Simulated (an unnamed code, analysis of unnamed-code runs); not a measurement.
# V_Al-O_N (−1) in a 96-atom cell of AlN (P6_3mc), part 2 of 2

How does the lattice of AlN (P6_3mc) respond to V_Al-O_N at charge −1, and which states lie at the filling edge? The model is a cell of 96 host atoms with 1 site emptied and 1 O put on a site of the host.

unnamed code; plane-wave PAW DFT, LDA; relaxation and single points of a defect supercell at fixed charge in a uniform background.

So far: Set-up; Relaxing the atoms, LDA.

### Step 3. Levels and charges at this geometry

Level of this step: plane-wave PAW DFT, LDA; single point of a charged defect supercell on the structure relaxed with LDA (unnamed code).

This run also reports how far each state near the gap is spread, and the spin density at the nuclei.

Input file qm1_M1.point/input.yaml:

```yaml
crystal:
  checkpoint: "../qm1_M1.relax_smeared.run"
  host: checkpoint
total_charge: -1
basis:
  ecutwfc: 420
  xc_grid: 2
hamiltonian:
  xc: lda
kpoints:
  mp_grid: { grid: [1, 1, 1] }
magnetization:
  spin_polarized: true
  initial_magnetization: 1
  spin_locking: { lock_magnetization: hard }
scf:
  occupations: { method: fermi_dirac, width: 0.01 }
  max_iter: 80
output:
  forces: true
  eigenvalues: true
  charged_corrections:
    epsilon: [4.5, 4.5, 4.73]
    static_epsilon: [8.21, 8.21, 9.77]
    defect_position: [0.666667, 0.666667, 0.4985]
  eigenstates: { localisation: true }
  populations: true
  efg: {}
  band_densities: [{ bands: [v1, v1] }, { bands: [c1, c1] }]
  write_density: true
  write_potential: true
  volumetric_format: npy
  elf: true
checkpoint:
  write: "../qm1_M1.point.run"
  compress: false
  write_wavefunctions: false
  write_every: 100000
```

Launch:

```console
> dft run input.yaml --threads 4 --pin off --max-ram 7536MiB --backend cpu --events-out ev --progress --plain --runs-dir out
```

Numbers of over 12 decimals in the logs are rounded to 6 here.

The program printed:

```text
[...]
crystal.checkpoint: the structure is that of <dir>, a `relax` run, at its step 7: its result, under lda at a charge of -1 e; 95 atoms read, 3 with a starting moment; this run starts in the magnetic order that was found there; [...]
[...]
Crystal: 95 atoms, lattice volume = 980.230 Å³
Basis set: ecut = 420 eV, 19239 PW (Γ), exchange–correlation on 144×144×144 points (8 copies of the dense FFT grid, shifted against one another)
Bands: 287, of which v1, the nominal top of the filled ones, is band 192 counted from 1 (191 counted from 0)
Symmetry: 1 space group operations
[...]
k-points: 1
[...]
Starting moments: Σ|m| = 1 μB on 3 of 95 sites
[...]
SCF iter   1: F=—  HF=-42437.738138 eV  |F-HF|=—  |Δ(HF+E_count)|=         —  Δρ=7.20e-2 (↑6.74e-2 ↓7.20e-2)  dr2=2.35e2  dr2_m=9.42e-1  M=1.000 μB ∫|m|=1.189 μB  β_m=0.30  ethr=3.10e-3  ⟨swp⟩=6.0  Hψ=2555  notcnv=0  defer=62
[...]
SCF iter  18: F=-42365.905305 eV  HF=-42365.905305 eV  |F-HF|=3.20e-8  |Δ(HF+E_count)|=   9.15e-9  Δρ=1.50e-6 (↑1.47e-7 ↓1.50e-6)  dr2=3.90e-8  dr2_m=5.23e-9  M=1.000 μB ∫|m|=1.061 μB  ethr=2.61e-11  ⟨swp⟩=23.0  Hψ=5244  notcnv=0
SCF 1 converged in 18 iterations: F = -42365.905305 eV  dr2 = 3.90e-8
[...]
SCF converged after 18 iterations
[...]
Magnetization: 1.0000 μB (192.0000 up, 191.0000 down)
Absolute magnetization: 1.0637 μB (∫|ρ↑−ρ↓|, with the PAW one-centre terms)
[...]
Per-site moments (μB) at R_I (Å): [(-6.228617322278633e-6, 0.772726), (9.963521022530054e-6, 0.772635), (2.0391381309994876e-5, 0.770311), [... 92 left out ...]
Free energy (F): -42365.905305 eV
[...]
Internal energy: -42365.891442 eV  (E = F + TS)
E sigma→0 (E₀):  -42365.898374 eV
Entropy (-TS):   -0.013863 eV (-0.146 meV/atom)
Fermi energy:    7.862064 (↑ 9.385062, ↓ 7.862064) eV
[...]
--- Forces (eV/Å), atoms counted from 1 ---
  atom   1  Al     0.00068004    -0.00082024     0.00199665
  atom   2  Al    -0.00060325    -0.00051926     0.00171746
  [... 70 atoms left out ...]
  atom  73  Al     0.00009032     0.00005535     0.00161104
  atom  74  Al    -0.00065292     0.00061216     0.00134708
  atom  75  Al     0.00057674     0.00010409     0.00272245
  [... 5 atoms left out ...]
  atom  81  O      0.00132259     0.00079673     0.00108913
  atom  82  N      0.00010311    -0.00124310     0.00069448
  atom  83  N     -0.00074819     0.00078685    -0.00078664
  atom  84  Al    -0.00504913    -0.00281159     0.00014625
  atom  85  Al     0.00451301    -0.00225645     0.00035999
  atom  86  Al     0.00011923     0.00522085    -0.00060033
  [... 4 atoms left out ...]
  atom  91  N      0.00174612     0.00011719    -0.00187651
  [... 4 atoms left out ...]
  max |Σ_I F_I| component: 5.46e-5 eV/Å
--- PAW observables at the nuclei: V_zz in 10²¹ V/m², potentials from the cell's mean, atoms counted from 1 ---
  [... 144 lines on atoms farther from the defect left out ...]
  atom  73  Al V_zz =    +2.532278   η = 0.3956   by run symmetry: allowed
            electrostatic potential = -1231.378935 V   contact ρ = 9981.426070 e/Å³   contact ρ_s (e/Å³): all electrons +0.000274, valence +0.000203
  atom  74  Al V_zz =    -1.496003   η = 0.2628   by run symmetry: allowed
[...]
atom  75  Al V_zz =    -1.493652   η = 0.2629   by run symmetry: allowed
[...]
atom  81  O  V_zz =    -5.698354   η = 0.0262   by run symmetry: allowed
[...]
atom  82  N  V_zz =    +2.543545   η = 0.2141   by run symmetry: allowed
[...]
atom  83  N  V_zz =    +2.553784   η = 0.2129   by run symmetry: allowed
[...]
atom  84  Al V_zz =    -2.075065   η = 0.3064   by run symmetry: allowed
[...]
atom  85  Al V_zz =    -2.164880   η = 0.7404   by run symmetry: allowed
[...]
atom  86  Al V_zz =    -2.164290   η = 0.7398   by run symmetry: allowed
[...]
atom  91  N  V_zz =    +2.344137   η = 0.0104   by run symmetry: allowed
[...]
F Makov-Payne    = n/a  (the rows are of the electrons' constant alone; dft place-levels tells what screens the charge)
[...]
--- Band table (eV) ---
[...]
--- Löwdin populations: 95 sites ---
  site symbol       q [e]    m [muB]
     0     Al      1.9259    -0.0004
     1     Al      1.9264    -0.0003
  [... 70 atoms left out ...]
    72     Al      1.8608    -0.0003
    73     Al      1.9312    -0.0028
    74     Al      1.9311    -0.0028
  [... 5 atoms left out ...]
    80      O      6.7899    -0.0000
    81      N      5.9337     0.2930
    82      N      5.9335     0.2938
    83     Al      1.9285    -0.0031
    84     Al      1.9220    -0.0052
    85     Al      1.9220    -0.0052
  [... 4 atoms left out ...]
    90      N      5.9456     0.2623
  [... 4 atoms left out ...]
  spilling = 0.008235 (of n_electrons = 383.000000)
--- Band densities, each state counted as filled ---
  window                                       electrons  max residual (eV)  cut levels
  bands: [v1, v1]                    1.000000 + 1.000000             4.4e-9           1
  bands: [c1, c1]                    1.000000 + 1.000000             6.4e-6           0
```

It took 32 s on 4 threads of Intel Xeon Platinum 8259CL at 2.50GHz (Skylake/Cascade Lake), shared host; peak memory 1.8 GiB.

States next to the filling edge at the first k-point, on the run's own zero (eigenstates.tsv). The participation number counts the atoms that a state is spread over, of 95; bands count from 0.

| spin | band | energy (eV) | occupation | participation | largest share on | share |
| --- | --- | --- | --- | --- | --- | --- |
| down | 186 | 6.649 | 1.00 | 48.8 | N91 | 0.05 |
| down | 187 | 6.686 | 1.00 | 46.0 | N82 | 0.06 |
| down | 188 | 6.838 | 1.00 | 51.5 | N83 | 0.04 |
| down | 189 | 7.162 | 1.00 | 9.1 | N83 | 0.19 |
| down | 190 | 7.862 | 0.50 | 4.0 | N82 | 0.44 |
| down | 191 | 7.862 | 0.50 | 4.5 | N91 | 0.39 |
| down | 192 | 11.308 | 0.00 | 91.4 | O81 | 0.02 |
| down | 193 | 11.878 | 0.00 | 84.3 | Al5 | 0.02 |
| down | 194 | 11.895 | 0.00 | 85.8 | Al29 | 0.02 |
| down | 195 | 12.160 | 0.00 | 75.9 | Al1 | 0.02 |
| down | 196 | 12.205 | 0.00 | 70.5 | Al2 | 0.02 |
| up | 186 | 6.616 | 1.00 | 53.9 | N91 | 0.04 |
| up | 187 | 6.638 | 1.00 | 46.5 | N82 | 0.06 |
| up | 188 | 6.794 | 1.00 | 42.9 | N91 | 0.08 |
| up | 189 | 6.886 | 1.00 | 12.9 | N83 | 0.17 |
| up | 190 | 7.427 | 1.00 | 4.3 | N83 | 0.34 |
| up | 191 | 7.471 | 1.00 | 4.8 | N91 | 0.42 |
| up | 192 | 11.299 | 0.00 | 91.5 | O81 | 0.02 |
| up | 193 | 11.876 | 0.00 | 84.3 | Al5 | 0.02 |
| up | 194 | 11.891 | 0.00 | 85.9 | Al29 | 0.02 |
| up | 195 | 12.155 | 0.00 | 76.2 | Al1 | 0.02 |
| up | 196 | 12.197 | 0.00 | 71.2 | Al26 | 0.02 |

Löwdin populations of the atoms near the centre, and their excess over far atoms of the same element, which can also hold differences between inequivalent host sites (the log counts sites from 0):

| atom | distance from the centre (Å) | electrons | excess |
| --- | --- | --- | --- |
| N83 | 2.06 | 5.933 | -0.085 |
| N82 | 2.07 | 5.934 | -0.085 |
| N91 | 2.12 | 5.946 | -0.073 |
| O81 | 2.16 | 6.790 | - |
| Al86 | 3.02 | 1.922 | -0.005 |
| Al75 | 3.02 | 1.931 | 0.004 |
| Al85 | 3.03 | 1.922 | -0.005 |
| Al74 | 3.03 | 1.931 | 0.004 |

The largest moments in the atoms' spheres: N83 0.19, N82 0.19, N91 0.17, N10 0.01, N58 0.01, N94 0.01 μB.

Contact couplings A = (2/3) μ0 ge μB gN μN ρs / (2S h), for each element's most abundant magnetic isotope:

| atom | isotope | distance from the centre (Å) | contact spin density (e/Å³) | A (MHz) |
| --- | --- | --- | --- | --- |
| Al28 | 27Al | 3.07 | -0.0625 | -10.8 |
| Al77 | 27Al | 3.08 | -0.0623 | -10.8 |
| Al85 | 27Al | 3.03 | -0.0522 | -9.0 |
| Al86 | 27Al | 3.02 | -0.0521 | -9.0 |
| Al84 | 27Al | 3.05 | -0.0521 | -9.0 |
| N83 | 14N | 2.06 | 0.187 | 9.0 |
| N82 | 14N | 2.07 | 0.186 | 8.9 |
| Al54 | 27Al | 3.07 | -0.0443 | -7.7 |
| Al52 | 27Al | 3.08 | -0.0441 | -7.6 |
| Al75 | 27Al | 3.02 | -0.0431 | -7.4 |

Spin density in the ac plane at fractional y = 0.667, through the centre, with atoms of Al and N and O within 0.45 Å of it.

Ten even steps from '_' (0.00 e/Å³) to '@' (0.34 e/Å³), each cell a mean:
```
____________________________________________________________
____________________________________________________________
____________________________________________________________
____________________________________________________________
______________________________________......________________
____________________________________..==**::________________
______________________________________--**..________________
____________________________________..++@@--________________
______________________________________::--..________________
____________________________________________________________
____________________________________________________________
____________________________________________________________
____________________________________________________________
____________________________________________________________
____________________________________________________________
____________________________________________________________
____________________________________________________________
____________________________________________________________
____________________________________________________________
____________________________________________________________
____________________________________________________________
____________________________________________________________
____________________________________________________________
____________________________________________________________
```
Columns run along a (10.7 Å), rows up along c (9.9 Å). Atoms in or near the plane, at fractional coordinates: Al at (0.00, 0.25), Al at (0.17, 0.50), N at (0.17, 0.19), N at (0.00, 0.44), Al at (0.00, 0.75), Al at (0.17, 0.00), N at (0.17, 0.69), N at (0.00, 0.94), Al at (0.50, 0.25), N at (0.67, 0.19), O at (0.48, 0.43), Al at (0.50, 0.75), Al at (0.67, 0.99), N at (0.67, 0.71) and more.

ELF of down spins in the ac plane at fractional y = 0.667, through the centre, with atoms of Al and N and O within 0.45 Å of it. It is the smooth field of the valence electrons, not physical close to the nuclei.

Values, 13 rows by 16 columns, each cell a mean:
```
0.48 0.79 0.11 0.07 0.13 0.07 0.52 0.61 0.51 0.78 0.09 0.06 0.13 0.07 0.50 0.65
0.79 0.55 0.13 0.10 0.07 0.04 0.35 0.78 0.78 0.48 0.17 0.13 0.08 0.04 0.33 0.77
0.25 0.33 0.46 0.42 0.19 0.05 0.12 0.23 0.21 0.41 0.55 0.53 0.28 0.05 0.11 0.23
0.09 0.77 0.57 0.69 0.48 0.07 0.13 0.05 0.09 0.80 0.46 0.67 0.53 0.08 0.13 0.05
0.16 0.66 0.68 0.73 0.38 0.04 0.09 0.11 0.15 0.62 0.66 0.66 0.32 0.04 0.09 0.10
0.29 0.29 0.45 0.41 0.14 0.04 0.08 0.16 0.12 0.09 0.21 0.17 0.05 0.03 0.12 0.26
0.68 0.69 0.05 0.04 0.12 0.08 0.47 0.71 0.72 0.26 0.02 0.03 0.04 0.07 0.47 0.73
0.55 0.74 0.16 0.11 0.10 0.08 0.62 0.59 0.78 0.39 0.02 0.03 0.04 0.05 0.44 0.68
0.65 0.33 0.18 0.15 0.07 0.04 0.30 0.64 0.55 0.20 0.19 0.15 0.07 0.04 0.20 0.59
0.05 0.57 0.70 0.69 0.38 0.07 0.11 0.04 0.05 0.62 0.71 0.69 0.37 0.07 0.11 0.04
0.15 0.78 0.47 0.64 0.47 0.06 0.12 0.09 0.16 0.79 0.46 0.66 0.46 0.06 0.13 0.09
0.12 0.44 0.79 0.73 0.26 0.03 0.07 0.11 0.13 0.46 0.81 0.73 0.25 0.03 0.06 0.10
0.62 0.42 0.09 0.09 0.10 0.06 0.32 0.61 0.62 0.41 0.13 0.11 0.11 0.06 0.28 0.58
```
Columns run along a (10.7 Å), rows up along c (9.9 Å). Atoms in or near the plane, at fractional coordinates: Al at (0.00, 0.25), Al at (0.17, 0.50), N at (0.17, 0.19), N at (0.00, 0.44), Al at (0.00, 0.75), Al at (0.17, 0.00), N at (0.17, 0.69), N at (0.00, 0.94), Al at (0.50, 0.25), N at (0.67, 0.19), O at (0.48, 0.43), Al at (0.50, 0.75), Al at (0.67, 0.99), N at (0.67, 0.71) and more.

ELF in the ac plane at fractional y = 0.667, through the centre, with atoms of Al and N and O within 0.45 Å of it. It is the smooth field of the valence electrons, not physical close to the nuclei.

Values, 13 rows by 16 columns, each cell a mean:
```
0.48 0.79 0.11 0.07 0.13 0.07 0.52 0.61 0.51 0.78 0.09 0.06 0.13 0.07 0.50 0.65
0.79 0.55 0.13 0.10 0.07 0.04 0.35 0.78 0.78 0.47 0.17 0.13 0.07 0.04 0.33 0.77
0.25 0.33 0.46 0.42 0.19 0.05 0.12 0.23 0.21 0.42 0.61 0.57 0.28 0.05 0.11 0.23
0.09 0.77 0.57 0.69 0.48 0.07 0.13 0.05 0.09 0.78 0.47 0.66 0.52 0.08 0.13 0.05
0.16 0.66 0.68 0.73 0.38 0.04 0.09 0.11 0.15 0.64 0.73 0.71 0.32 0.04 0.09 0.10
0.29 0.29 0.45 0.41 0.14 0.04 0.08 0.16 0.12 0.11 0.25 0.18 0.05 0.03 0.12 0.26
0.68 0.69 0.05 0.04 0.12 0.08 0.47 0.71 0.72 0.26 0.01 0.02 0.03 0.06 0.47 0.73
0.55 0.74 0.16 0.11 0.10 0.08 0.62 0.59 0.78 0.39 0.02 0.03 0.04 0.05 0.44 0.68
0.65 0.33 0.18 0.15 0.07 0.04 0.30 0.64 0.55 0.20 0.19 0.14 0.07 0.04 0.20 0.59
0.05 0.57 0.70 0.69 0.38 0.07 0.11 0.04 0.05 0.62 0.71 0.69 0.37 0.07 0.11 0.04
0.15 0.78 0.47 0.64 0.47 0.06 0.12 0.09 0.16 0.79 0.45 0.66 0.46 0.06 0.12 0.09
0.12 0.44 0.79 0.73 0.26 0.03 0.07 0.11 0.13 0.46 0.81 0.73 0.25 0.03 0.06 0.10
0.62 0.42 0.09 0.09 0.10 0.06 0.33 0.61 0.62 0.41 0.13 0.11 0.11 0.06 0.28 0.58
```
Columns run along a (10.7 Å), rows up along c (9.9 Å). Atoms in or near the plane, at fractional coordinates: Al at (0.00, 0.25), Al at (0.17, 0.50), N at (0.17, 0.19), N at (0.00, 0.44), Al at (0.00, 0.75), Al at (0.17, 0.00), N at (0.17, 0.69), N at (0.00, 0.94), Al at (0.50, 0.25), N at (0.67, 0.19), O at (0.48, 0.43), Al at (0.50, 0.75), Al at (0.67, 0.99), N at (0.67, 0.71) and more.

From the caveats of place-levels on the LDA run of this state at the zone centre alone, each cut to its opening words:

- charge −1 (1 μB): it parts from the run at its places by a charge that spreads by about 2.1 Å along one vector (1.6 Å or more is wide), by the spins about the atoms, where the [...]
- charge −1 (1 μB): its only k-point is the zone centre, where a defect's energies can be off by tenths of an eV or more
- charge −1 (1 μB): it set out from the moments of a save, which an earlier run chose

### Step 4. Summary of results

```json
{
  "charge": "−1",
  "total moment": "1.00 μB, locked in the input",
  "energy gained in the first finished relaxation of this state as set up": "4.16 eV, from the randomly displaced start",
  "largest displacement from the ideal sites": "0.29 Å",
  "atoms nearest to the centre": "N 2.06, N 2.07, N 2.12, O 2.16, Al 3.02, Al 3.02, Al 3.03, Al 3.03, Al 3.05, Al 3.06, Al 3.07, Al 3.07, N 3.08, Al 3.08 Å",
  "states at the filling edge": "filled in part",
  "largest moment in an atom's sphere": "0.19 μB on N83; 2 others come within a tenth of that"
}
```

In words: At charge −1 the cell relaxes by 4.16 eV from its start (a figure that depends in part on that start) in its first finished relaxation; after the last one (LDA) atoms stand up to 0.29 Å from the ideal sites. place-levels (LDA) holds charge −1 at 1 μB. The energy fell by 4.160 eV from the randomly displaced start; against the sites as typed, O81 ends farthest off, by 0.29 Å, once the mean shift is taken out. Against a neutral run at the same places, place-levels reads the difference in charge as wide (2.05 Å where it is widest against the cell, wide from 1.60 Å); the carrier so read can be that of either run. Under LDA at the zone centre alone, some levels at the filling edge are filled in part, under a smearing of 0.01 eV. Keep in mind: sampling at the zone centre alone can move energies of charged and open-shell states by tenths of an eV or more in cells of this size; LDA makes the gap too small and tends to spread out bound carriers.

[Logs are printed without paths, hosts, clocks, repeated set-up lines and the standing remarks that a program may print on its own settings, such as how far it seeks lower states.]

[Hosts, paths, dates, database ids (printed as entryN), source tags and the programs' standing remarks are cut or masked in the printed files.]

[A defect's name tells the site on which it was built; relaxed atoms can leave that site.]

[For some hosts the program warned that the k-mesh of the response run may be too coarse for force constants and the static dielectric constant; such warnings are not shown here.]
